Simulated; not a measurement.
**MoSeS (2H monolayer (Janus)): spin-orbit coupling beyond the local functionals**

How far does spin-orbit coupling move the gap of MoSeS (2H monolayer (Janus))?

Calculated with an electronic-structure code; density functionals with and without spin-orbit coupling, plane waves, PAW.

**Experimental background.**

- Gap 1.755 eV: optical gap, A-exciton transition energy from PL; photoluminescence; 77 K; monolayer (exfoliated MoSe2 monolayer thermally sulfurized at 800 C) on SiO2/Si (“Lifetime of Excitons in Janus Monolayer MoSSe Prepared from Exfoliated MoSe2”, 2021, arxiv:2112.11211).

Report form: the programs' logs are mostly left out.

**1. Starting point**

The cell holds 3 atoms: 1 Mo, 1 S and 1 Se. Cell: a = 3.252 Å, b = 3.252 Å, c = 30.775 Å, α = 90.0°, β = 90.0°, γ = 120.0°. Vacuum lies along c.

The structure was relaxed with PBE. The runs that relaxed it are not among those shown. The default PAW set here is soft_2. Its files were made with PBE. The Coulomb interaction is cut off across the vacuum.

**2. HSE06, 6×6×1 mesh**

This step: DFT, HSE06, plane waves, PAW.

Input file input.yaml:

```yaml
crystal:
  lattice:
    - [3.2515680678, 0.0, 0.0]
    - [-1.6257840339, 2.8159405489, 0.0]
    - [0.0, 0.0, 30.7751202832]
  atoms:
    - { symbol: Mo, position: [0.3333333333, 0.6666666667, 0.2943488617] }
    - { symbol: S, position: [0.6666666667, 0.3333333333, 0.3439808437] }
    - { symbol: Se, position: [0.6666666667, 0.3333333333, 0.2390023652] }
  periodic: [true, true, false]
kpoints:
  mp_grid: { grid: [6, 6, 1] }
  band_path:
    path: [[0.0, 0.0, 0.0], [0.5, 0.0, 0.0], [0.3333333333, 0.3333333333, 0.0]]
    npoints: 1
hamiltonian:
  xc: hse06
scf:
  occupations: { method: fixed }
  n_extra_bands: 5
output:
  eigenvalues: true
```

Launch:

```bash
$ dft run input.yaml --threads 3 --pin off --max-ram 92160MiB --backend cuda --events-out ev --progress --plain --runs-dir out --devices 1 --max-vram 13GiB
```

Run time: 22 s. Hardware: 1 × NVIDIA H100 80GB HBM3 (shared by 6 runs) with 3 threads of AMD EPYC 7R13 (Zen 3), shared host; peak memory 1.5 GiB; 18 s of CPU time.

This step gave:

```
gap                     : 2.014 eV
valence top at          : K
conduction bottom at    : K
least direct gap        : 2.014 eV
exact-exchange fraction : 0.25
```

The gap is direct, at (0.333, 0.333, 0.000).

**3. HSE06+SOC, 6×6×1 mesh**

The many-body steps leave out spin-orbit coupling, so its effect is taken from a two-component run, with twice the bands.

This step: DFT, HSE06 with spin-orbit coupling, plane waves, PAW.

Changes to input.yaml since step 2:

```diff
@@ -19,3 +19,6 @@
   occupations: { method: fixed }
-  n_extra_bands: 5
+  n_extra_bands: 10
+magnetization:
+  noncollinear: true
+  spin_orbit: true
 output:
```

Wall time 40 s (1 × NVIDIA H100 80GB HBM3 (shared by 6 runs) with 3 threads); peak memory 1.9 GiB; 51 s of CPU time.

Numbers from this step:

```
gap                     : 1.880 eV
valence top at          : K
conduction bottom at    : K
least direct gap        : 1.880 eV
exact-exchange fraction : 0.25
```

The gap stands −0.13 eV against HSE06.

**4. Together**

Times are wall times on 1 × NVIDIA H100 80GB HBM3 (shared by 6 runs) with 3 threads of AMD EPYC 7R13 (Zen 3), shared host, good to a factor of about two.

```csv
level,gap (eV),with coupling (eV),change (eV),time,with coupling
HSE06,2.01,1.88,−0.13,22 s,40 s
```

**5. Summary of results**

```json
{
 "HSE06": "2.01 eV",
 "HSE06+SOC": "1.88 eV"
}
```

Spin-orbit coupling changes the gap by −0.13 eV and the least direct gap by −0.13 eV. Against experiment, by HSE06+SOC: the direct gap of 1.88 eV lies +0.13 eV from the measured 1.755 eV (exciton, 77 K, on SiO2/Si, 2021). An exciton line or allowed optical edge lies below the quasiparticle gap by the binding energy; a forbidden edge can push the onset above it. The computed sheet is free-standing; a substrate or cover screens it further and lowers both gap and binding, while the exciton line moves little. The lattice is static and excitons are left out.

[Paths, hosts, dates, memory and timing lines, banners, echoed tables and standing remarks are left out of the program output.]

[Logs are printed without paths, hosts, clocks, repeated set-up lines and the standing remarks that a program may print on its own settings, such as how far it seeks lower states.]

[Runs of the session that timed out or met a known fault of the program may be left out.]

[Cells called generated may have been cut or substituted from an entry of the Crystallography Open Database or the Materials Project.]

[Hosts, paths, dates, database ids (printed as entryN), source tags and the programs' standing remarks are cut or masked in the printed files.]
